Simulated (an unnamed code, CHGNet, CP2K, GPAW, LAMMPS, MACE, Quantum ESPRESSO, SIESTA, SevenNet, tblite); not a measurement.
## Water on Al(111) at 330 K (96 atoms) in CP2K

Aim: run water on Al(111) at 330 K (96 atoms) in CP2K and see how near its forces come to a plane-wave reference.

Calculated with CP2K 2026.2; the method is named at each step.

### 1. Set-up

The cell holds 96 atoms: 36 Al, 20 O and 40 H. Cell: a = 8.591 Å, b = 9.920 Å, c = 23.017 Å, α = 90.0°, β = 90.0°, γ = 90.0°. It derives from Al (Al(111), 3 layers of 3 x 4 atoms, a = 4.05 A). 20 H2O placed at random, at 0.997 g/cm³, on a fixed slab of Al(111), 3 layers of 3 x 4 atoms, a = 4.05 Å, under 10 Å of vacuum; overlaps pushed apart, then 10 ps at 400 K with 12-6 metals of Heinz, Vaia, Farmer and Naik (J. Phys. Chem. C 112, 17281 (2008)); SPC/E water (Berendsen, Grigera and Straatsma, J. Phys. Chem. 91, 6269 (1987)). Snapshot after 20 ps at 330 K and fixed volume. Regions: solid, 36 atoms (36 Al); liquid, 60 atoms (20 O and 40 H). Vacuum lies along c.

The yardstick, on the same geometry:

* method: Kohn-Sham DFT, PBE, PAW, plane waves (unnamed code); cutoff 420 eV, Γ point, fermi-dirac smearing of 0.05 eV; PAW set soft_2
* r.m.s. force component: 0.4285 eV/Å
* longest force: 1.484 eV/Å
* spacing of highest filled and lowest empty level: 0.3318 eV
* SCF cycles: 11
* time: 32 s on 4 threads of Arm Neoverse N1, shared host
* CPU time: 2 min

### 2. PBE, DZVP-UZH, 600/50 Ry, diagonalisation

Method: Kohn-Sham DFT, PBE, GTH-PBE pseudopotentials, Gaussian and plane waves, DZVP-MOLOPT (UZH set), diagonalisation.

input.inp reads:

```
&GLOBAL
  PROJECT cell
  RUN_TYPE ENERGY_FORCE
  PRINT_LEVEL LOW
&END GLOBAL
&FORCE_EVAL
  METHOD QS
  &DFT
    BASIS_SET_FILE_NAME BASIS_MOLOPT_UZH
    POTENTIAL_FILE_NAME POTENTIAL_UZH
    &MGRID
      CUTOFF 600
      REL_CUTOFF 50
      NGRIDS 5
    &END MGRID
    &QS
      EPS_DEFAULT 1.0E-12
    &END QS
    &SCF
      SCF_GUESS ATOMIC
      EPS_SCF 5.0E-06
      MAX_SCF 200
      ADDED_MOS 37
      &DIAGONALIZATION
        ALGORITHM STANDARD
      &END DIAGONALIZATION
      &SMEAR ON
        METHOD FERMI_DIRAC
        ELECTRONIC_TEMPERATURE [K] 580
      &END SMEAR
      &MIXING
        METHOD BROYDEN_MIXING
        ALPHA 0.2
        NBROYDEN 12
        BETA 0.05
      &END MIXING
      &PRINT
        &RESTART OFF
        &END RESTART
      &END PRINT
    &END SCF
    &XC
      &XC_FUNCTIONAL PBE
      &END XC_FUNCTIONAL
    &END XC
    &PRINT
      &MULLIKEN ON
      &END MULLIKEN
      &HIRSHFELD ON
        SHAPE_FUNCTION DENSITY
      &END HIRSHFELD
      &MO ON
        EIGENVALUES T
        OCCUPATION_NUMBERS T
        MO_INDEX_RANGE 123 146
        &EACH
          QS_SCF 0
        &END EACH
        ADD_LAST NUMERIC
      &END MO
    &END PRINT
  &END DFT
  &SUBSYS
    &CELL
      A 8.59135 0.00000 0.00000
      B 0.00000 9.92043 0.00000
      C 0.00000 0.00000 23.01741
    &END CELL
    &TOPOLOGY
      COORD_FILE_NAME structure.xyz
      COORD_FILE_FORMAT XYZ
    &END TOPOLOGY
    &KIND Al
      BASIS_SET DZVP-MOLOPT-PBE-GTH-q3
      POTENTIAL GTH-PBE-q3
    &END KIND
    &KIND O
      BASIS_SET DZVP-MOLOPT-PBE-GTH-q6
      POTENTIAL GTH-PBE-q6
    &END KIND
    &KIND H
      BASIS_SET DZVP-MOLOPT-PBE-GTH-q1
      POTENTIAL GTH-PBE-q1
    &END KIND
  &END SUBSYS
  &PRINT
    &FORCES ON
    &END FORCES
  &END PRINT
&END FORCE_EVAL
```

structure.xyz reads:

```xyz
96

Al 1.43192 0.82667 0.00000
Al 4.29568 0.82667 0.00000
Al 7.15952 0.82667 0.00000
Al 0.00000 3.30678 0.00000
Al 2.86384 3.30678 0.00000
Al 5.72760 3.30678 0.00000
Al 1.43192 5.78688 0.00000
Al 4.29568 5.78688 0.00000
Al 7.15952 5.78688 0.00000
Al 0.00000 8.26699 0.00000
Al 2.86384 8.26699 0.00000
Al 5.72760 8.26699 0.00000
Al 0.00000 1.65344 2.33834
Al 2.86384 1.65344 2.33834
Al 5.72760 1.65344 2.33834
Al 1.43192 4.13345 2.33834
Al 4.29568 4.13345 2.33834
Al 7.15952 4.13345 2.33834
Al 0.00000 6.61355 2.33834
Al 2.86384 6.61355 2.33834
Al 5.72760 6.61355 2.33834
Al 1.43192 9.09366 2.33834
Al 4.29568 9.09366 2.33834
Al 7.15952 9.09366 2.33834
Al 0.00000 0.00000 4.67645
Al 2.86384 0.00000 4.67645
Al 5.72760 0.00000 4.67645
Al 1.43192 2.48011 4.67645
Al 4.29568 2.48011 4.67645
Al 7.15952 2.48011 4.67645
Al 0.00000 4.96021 4.67645
Al 2.86384 4.96021 4.67645
Al 5.72760 4.96021 4.67645
Al 1.43192 7.44032 4.67645
Al 4.29568 7.44032 4.67645
Al 7.15952 7.44032 4.67645
O 6.28973 3.51560 12.14445
H 5.71729 3.75905 11.36162
H 5.79435 3.70677 12.99195
O 2.57655 2.08210 11.56648
H 3.37631 2.53209 11.16920
H 1.99723 2.76463 12.01233
O 0.18918 7.08418 10.89782
H 0.18574 6.23390 11.42400
H 0.61514 6.92347 10.00751
O 3.40260 6.18578 9.92235
H 3.50287 6.57953 9.00855
H 3.97204 6.69381 10.56844
O 3.57684 9.90317 9.87815
H 2.97845 0.62439 10.35806
H 4.48958 0.00962 10.28579
O 0.72743 7.76889 7.81349
H 0.21977 7.18408 7.18074
H 0.15696 8.54576 8.08003
O 5.98456 0.88966 7.37271
H 5.87829 9.83819 7.58286
[... 36 atom lines left out ...]
H 6.07975 8.16402 9.06748
O 0.33068 9.81508 11.31283
H 0.34872 8.81708 11.25114
H 1.26413 0.23928 11.41226
```

On the command line:

```bash
OMP_NUM_THREADS=2 cp2k.psmp -i input.inp > output.txt
```

Numbers of over 12 decimals in the logs are rounded to 6 here.

The log of the run:

```text
CP2K| version string:                                       CP2K version 2026.2
 CP2K| Input file name                                                 input.inp
 GLOBAL| Basis set file name                                    BASIS_MOLOPT_UZH
 GLOBAL| Potential file name                                       POTENTIAL_UZH
 GLOBAL| Run type                                                   ENERGY_FORCE
 GLOBAL| Total number of message passing processes                             1
 GLOBAL| Number of threads for this process                                    2
 TOTAL NUMBERS AND MAXIMUM NUMBERS
  Total number of            - Atomic kinds:                                   3
                             - Atoms:                                         96
                             - Shell sets:                                    96
                             - Shells:                                       400
                             - Primitive Cartesian functions:                444
                             - Cartesian basis functions:                    984
                             - Spherical basis functions:                    928
  Maximum angular momentum of- Orbital basis functions:                        2
                             - Local part of the GTH pseudopotential:          2
                             - Non-local part of the GTH pseudopotential:      2
 SCF PARAMETERS         Density guess:                                    ATOMIC
                        max_scf:                                             200
                        eps_scf:                                        5.00E-06
                        added MOs                                        37    0
                        Mixing method:                            BROYDEN_MIXING
                                                charge density mixing in g-space
                        Smear method:                                FERMI_DIRAC
                        Electronic temperature [K]:                        580.0
                        Electronic temperature [a.u.]:                  1.84E-03
                        Accuracy threshold:                             1.00E-10
 Extrapolation method: initial_guess
 Number of electrons:                                                        268
 Number of occupied orbitals:                                                134
 Number of molecular orbitals:                                               171
 Number of orbital functions:                                                928
 Number of independent orbital functions:                                    928
 SCF WAVEFUNCTION OPTIMIZATION
  Step     Update method      Convergence         Total energy    Change
     1 NoMix/Diag. 0.20E+00     1.05187603      -420.3501446778 -4.20E+02
     2 Broy./Diag. 0.20E+00     0.25444805      -386.0322771599  3.43E+01
     3 Broy./Diag. 0.20E+00     0.15376737      -407.5211930381 -2.15E+01
     4 Broy./Diag. 0.20E+00     0.39509192      -420.2128432246 -1.27E+01
[...]
17 Broy./Diag. 0.20E+00     0.00001017      -418.8441570997 -5.71E-05
    18 Broy./Diag. 0.20E+00     0.00000432      -418.8442474345 -9.03E-05
  *** SCF run converged in    18 steps ***
  Electronic density on regular grids:       -268.0000000000        0.0000000000
  Core density on regular grids:              267.9999999996       -0.0000000004
  Total charge density on r-space grids:       -0.0000000004
  Total charge density g-space grids:          -0.0000000004
  Overlap energy of the core charge distribution:               2.9065e-07
  Self energy of the core charge distribution:              -1090.189340
  Core Hamiltonian energy:                                    299.716521
  Hartree energy:                                             484.242902
  Exchange-correlation energy:                               -112.612691
  Electronic entropic energy:                                  -0.00163974
  Fermi energy:                                                 0.034013
  Total energy:                                              -418.844247
  Total energy (extrapolated to T->0):                       -418.843428
 MO| EIGENVALUES AND OCCUPATION NUMBERS
 MO|
 MO|  Index      Eigenvalue [a.u.]        Eigenvalue [eV]             Occupation
 MO|    123              -0.008832              -0.240336               2.000000
 MO|    124              -0.006794              -0.184861               2.000000
 MO|    125              -0.006037              -0.164266               2.000000
[...]
MO|    145               0.089429               2.433477               0.000000
 MO|    146               0.092465               2.516089               0.000000
 MO| Sum:                                                             268.000000
 MO| E(Fermi):            0.034013 a.u.          0.925534 eV
 !-----------------------------------------------------------------------------!
                     Mulliken Population Analysis
 #  Atom  Element  Kind  Atomic population                           Net charge
       1     Al       1          2.945259                              0.054741
       2     Al       1          2.951518                              0.048482
       3     Al       1          2.945884                              0.054116
[...]
95     H        3          0.666880                              0.333120
      96     H        3          0.707304                              0.292696
 # Total charge                            268.000000                  0.000000
 !-----------------------------------------------------------------------------!
 !-----------------------------------------------------------------------------!
                           Hirshfeld Charges
  #Atom  Element  Kind  Ref Charge     Population                    Net charge
      1       Al     1       3.000          2.994                         0.006
      2       Al     1       3.000          3.003                        -0.003
      3       Al     1       3.000          2.992                         0.008
[...]
95       H      3       1.000          0.887                         0.113
     96       H      3       1.000          0.862                         0.138
  Total Charge                                                           -0.000
 !-----------------------------------------------------------------------------!
 ENERGY| Total FORCE_EVAL ( QS ) energy [hartree]           -418.844292
 FORCES| Atomic forces [hartree/bohr]
 FORCES|   Atom     x               y               z               |f|
 FORCES|      1  1.79197035E-03 -1.26334012E-03  1.00893681E-02   1.03248503E-02
 FORCES|      2 -1.27649913E-03 -2.80252826E-05  9.09178088E-03   9.18099750E-03
 FORCES|      3 -7.01131844E-04 -2.40292444E-03  8.90730022E-03   9.25233100E-03
[...]
FORCES|     95  7.14543767E-03  7.76706323E-03  2.00856291E-03   1.07433177E-02
 FORCES|     96 -1.78342255E-02 -6.82874489E-03  3.28018352E-03   1.93765570E-02
 FORCES| Sum    -1.13782159E-03 -1.67040315E-03 -4.43779927E-03
 FORCES| Total atomic force                                       4.87636617E-03
```

Banners, paths, timers and routine set-up lines are dropped from the logs unmarked, and long logs keep their key lines alone; longer cuts are marked.

Against the reference:

```
r.m.s. force component                  : 0.385 eV/Å
r.m.s. difference of force components   : 103.5 meV/Å
longest difference of force vectors     : 358.8 meV/Å
force difference over r.m.s. force      : 24.14 %
slope of forces against the reference's : 0.8745
correlation of force components         : 0.9733
```

Length of the force difference by element (eV/Å):

| element | atoms | mean | most |
| --- | --- | --- | --- |
| Al | 36 | 0.0082 | 0.021 |
| H | 40 | 0.21 | 0.25 |
| O | 20 | 0.25 | 0.36 |

The surroundings of H39, which bears the longest force, nearest first, numbered as they follow in the input and with coordinates relative to it.

| atom | x | y | z | distance (Å) | bonds | Hirshfeld charge (e) | Fx | Fy | Fz (eV/Å) |
| --- | --- | --- | --- | --- | --- | --- | --- | --- | --- |
| H39 | 0.00 | 0.00 | 0.00 | 0.00 | 1 | 0.18 | 0.43 | -0.12 | -1.20 |
| O37 | 0.50 | -0.19 | -0.85 | 1.00 | 2 | -0.23 | -0.03 | 0.00 | 0.73 |
| H38 | -0.08 | 0.05 | -1.63 | 1.63 | 1 | 0.12 | -0.37 | -0.05 | 0.35 |
| H86 | 0.44 | -2.00 | -1.40 | 2.48 | 1 | 0.11 | 0.45 | -0.59 | -0.08 |
| H89 | 2.40 | 0.05 | -1.32 | 2.74 | 1 | 0.12 | 0.43 | 0.38 | -0.43 |
| O64 | -1.43 | -0.22 | -2.83 | 3.18 | 2 | -0.21 | 0.29 | 0.00 | 0.10 |
| H41 | -2.42 | -1.17 | -1.82 | 3.25 | 1 | 0.10 | -0.50 | 0.18 | 0.02 |
| O85 | 0.59 | -2.88 | -1.85 | 3.47 | 2 | -0.30 | -0.31 | 0.06 | -0.08 |
| H66 | -2.02 | 0.58 | -2.91 | 3.59 | 1 | 0.13 | 0.53 | 0.12 | -0.53 |
| O88 | 3.31 | 0.37 | -1.58 | 3.68 | 2 | -0.27 | -0.34 | 0.42 | 0.07 |

Forces lie 24 % from the reference's.

### 3. PBE, TZV2P-MOLOPT (SR for Al), 600/50 Ry, diagonalisation

Method: Kohn-Sham DFT, PBE, GTH-PBE pseudopotentials, Gaussian and plane waves, TZV2P-MOLOPT-GTH, diagonalisation.

Edit input.inp of step 2 so:

```diff
@@ -8,4 +8,5 @@
   &DFT
-    BASIS_SET_FILE_NAME BASIS_MOLOPT_UZH
-    POTENTIAL_FILE_NAME POTENTIAL_UZH
+    BASIS_SET_FILE_NAME BASIS_MOLOPT
+    BASIS_SET_FILE_NAME BASIS_MOLOPT_UCL
+    POTENTIAL_FILE_NAME GTH_POTENTIALS
     &MGRID
@@ -68,8 +69,31 @@
     &END CELL
-    &TOPOLOGY
-      COORD_FILE_NAME structure.xyz
-      COORD_FILE_FORMAT XYZ
-    &END TOPOLOGY
+    &COORD
+      Al 1.43192 0.82667 0.00000
+      Al 4.29568 0.82667 0.00000
+      Al 7.15952 0.82667 0.00000
+      Al 0.00000 3.30678 0.00000
+      Al 2.86384 3.30678 0.00000
+      Al 5.72760 3.30678 0.00000
+      Al 1.43192 5.78688 0.00000
+      Al 4.29568 5.78688 0.00000
+      Al 7.15952 5.78688 0.00000
+      Al 0.00000 8.26699 0.00000
+      Al 2.86384 8.26699 0.00000
+      Al 5.72760 8.26699 0.00000
+      Al 0.00000 1.65344 2.33834
+      Al 2.86384 1.65344 2.33834
+      Al 5.72760 1.65344 2.33834
+      Al 1.43192 4.13345 2.33834
+      Al 4.29568 4.13345 2.33834
+      Al 7.15952 4.13345 2.33834
+      Al 0.00000 6.61355 2.33834
+      Al 2.86384 6.61355 2.33834
+[... 72 atom lines left out ...]
+      H 6.07975 8.16402 9.06748
+      O 0.33068 9.81508 11.31283
+      H 0.34872 8.81708 11.25114
+      H 1.26413 0.23928 11.41226
+    &END COORD
     &KIND Al
-      BASIS_SET DZVP-MOLOPT-PBE-GTH-q3
+      BASIS_SET TZV2P-MOLOPT-SR-GTH-q3
       POTENTIAL GTH-PBE-q3
@@ -77,3 +101,3 @@
     &KIND O
-      BASIS_SET DZVP-MOLOPT-PBE-GTH-q6
+      BASIS_SET TZV2P-MOLOPT-GTH-q6
       POTENTIAL GTH-PBE-q6
@@ -81,3 +105,3 @@
     &KIND H
-      BASIS_SET DZVP-MOLOPT-PBE-GTH-q1
+      BASIS_SET TZV2P-MOLOPT-GTH-q1
       POTENTIAL GTH-PBE-q1
```

The log of the run:

```text
CP2K| version string:                                       CP2K version 2026.2
 CP2K| Input file name                                                 input.inp
 GLOBAL| Basis set file name                                        BASIS_MOLOPT
 GLOBAL| Potential file name                                      GTH_POTENTIALS
 GLOBAL| Run type                                                   ENERGY_FORCE
 GLOBAL| Total number of message passing processes                             1
 GLOBAL| Number of threads for this process                                    2
[... lines left out ...]
                        Smear method:                                FERMI_DIRAC
[... lines left out ...]
 Number of electrons:                                                        268
[... lines left out ...]
  Step     Update method    Convergence         Total energy    Change
[... lines left out ...]
  *** SCF run converged in    22 steps ***
[... lines left out ...]
  Fermi energy:                                                 0.034575
  Total energy:                                              -419.023598
  Total energy (extrapolated to T->0):                       -419.022968
[... lines left out ...]
 MO| E(Fermi):            0.034575 a.u.          0.940831 eV
[... lines left out ...]
                           Hirshfeld Charges
  #Atom  Element  Kind  Ref Charge     Population                    Net charge
      1       Al     1       3.000          2.994                         0.006
      2       Al     1       3.000          3.001                        -0.001
      3       Al     1       3.000          2.992                         0.008
[...]
95       H      3       1.000          0.888                         0.112
     96       H      3       1.000          0.863                         0.137
  Total Charge                                                           -0.000
 !-----------------------------------------------------------------------------!
 ENERGY| Total FORCE_EVAL ( QS ) energy [hartree]           -419.023605
 FORCES| Atomic forces [hartree/bohr]
 FORCES|   Atom     x               y               z               |f|
 FORCES|      1  1.80091925E-03 -1.20583857E-03  1.00086768E-02   1.02406527E-02
 FORCES|      2 -1.28506648E-03 -1.38808809E-04  9.22983150E-03   9.31989556E-03
 FORCES|      3 -6.98980478E-04 -2.29565972E-03  8.77101951E-03   9.09337178E-03
[...]
FORCES|     95  6.60986864E-03  1.05993269E-02  1.86065586E-03   1.26292571E-02
 FORCES|     96 -2.10054356E-02 -7.75141498E-03  2.46618950E-03   2.25254268E-02
 FORCES| Sum    -1.18528615E-03 -1.65097814E-03 -4.55989119E-03
 FORCES| Total atomic force                                       4.99231808E-03
```

Compared with the plane-wave run:

```yaml
r_m_s_force_component: 0.421 eV/Å
r_m_s_difference_of_force_components: 27.14 meV/Å
longest_difference_of_force_vectors: 145.3 meV/Å
force_difference_over_r_m_s_force: 6.333 %
slope_of_forces_against_the_reference_s: 0.9804
correlation_of_force_components: 0.9981
```

Against the first run (24 %), the force difference from the reference is 6.3 %, with 1592 basis functions against 928; this set comes with other potentials too, so the change isn't the basis's alone.

(Continued in part 2 of 2.)

[Also dropped from logs without a mark: logging warnings of Python, and SIESTA's first energy breakdown and zero terms.]

[Logs are printed without paths, hosts, clocks, repeated set-up lines and the standing remarks that a program may print on its own settings, such as how far it seeks lower states.]

[Hosts, paths, dates, database ids (printed as entryN), source tags and the programs' standing remarks are cut or masked in the printed files.]

[This study's Quantum ESPRESSO runs used version 7.5.]
